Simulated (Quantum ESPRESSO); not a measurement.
Entries from a set of simulations; values are calculated unless marked as measured.

```json
{"subject": "Monolayer T-PtS2, strain +4 %: surface electronic structure", "lattice_ang": [[3.6849, 0.0, 0.0], [-1.8425, 3.1912, 0.0], [0.0, 0.0, 17.2876]], "atoms": [["S", 0.3333, 0.6667, 0.5653], ["Pt", 0.0, 0.0, 0.5], ["S", 0.6667, 0.3333, 0.4347]], "method": "DFT, PBEsol, plane waves, ultrasoft GBRV pseudopotentials, scalar-relativistic", "program": "Quantum ESPRESSO 7.5", "settings_of_one_run": "cutoff 544.2 eV, 12×12×1 k-mesh, fd occupations, smearing width 0.02 eV, gbrv-pbesol-1.5, 22 bands, spectral half width 0.15 eV, supercell matrix ([1, 0, 0], [0, 1, 0], [0, 0, 1]), weights of the smooth orbitals' plane-wave coefficients, renormalised", "notes": "Spin–orbit coupling is left out, which matters for the heavy atoms here. The affinity uses the Kohn–Sham gap, which is too small, so the true affinity is lower and the true ionisation potential usually higher.", "results": {"ionisation_potential": "6.23 eV", "electron_affinity_kohn_sham": "4.79 eV"}}
```

Wall times in the study that this comes from, which may hold more runs than are used here (PtS2, 3 atoms, cutoff 544.2 eV), on shared hosts:

| program | run | level | k-mesh | hardware | wall time |
| --- | --- | --- | --- | --- | --- |
| Quantum ESPRESSO's pw.x | relaxation of atoms | PBEsol+D3(BJ) | 6×6×1 | 4 MPI ranks of Arm Neoverse V2 | 38 s |
| Quantum ESPRESSO's pw.x | SCF | PBEsol | 12×12×1 | 4 MPI ranks of Arm Neoverse V2 | 26 s |
| Quantum ESPRESSO's pp.x and average.x | post-processing | PBEsol | 12×12×1 | 1 thread of Arm Neoverse V2 | 1.8 s |
| Quantum ESPRESSO's pw.x | bands at fixed density | PBEsol | – | 4 MPI ranks of Arm Neoverse V2 | 29 s |

Each time is that of one step. Some steps read the files of earlier runs, which need not all be listed here.

[Logs are printed without paths, hosts, clocks, repeated set-up lines and the standing remarks that a program may print on its own settings, such as how far it seeks lower states.]

[Hosts, paths, dates, database ids (printed as entryN), source tags and the programs' standing remarks are cut or masked in the printed files.]

[Maps of the electrostatic potential energy from the unnamed code leave out the sawtooth potential of an applied field or a dipole correction, so their vacuum need not be flat; work functions include it.]
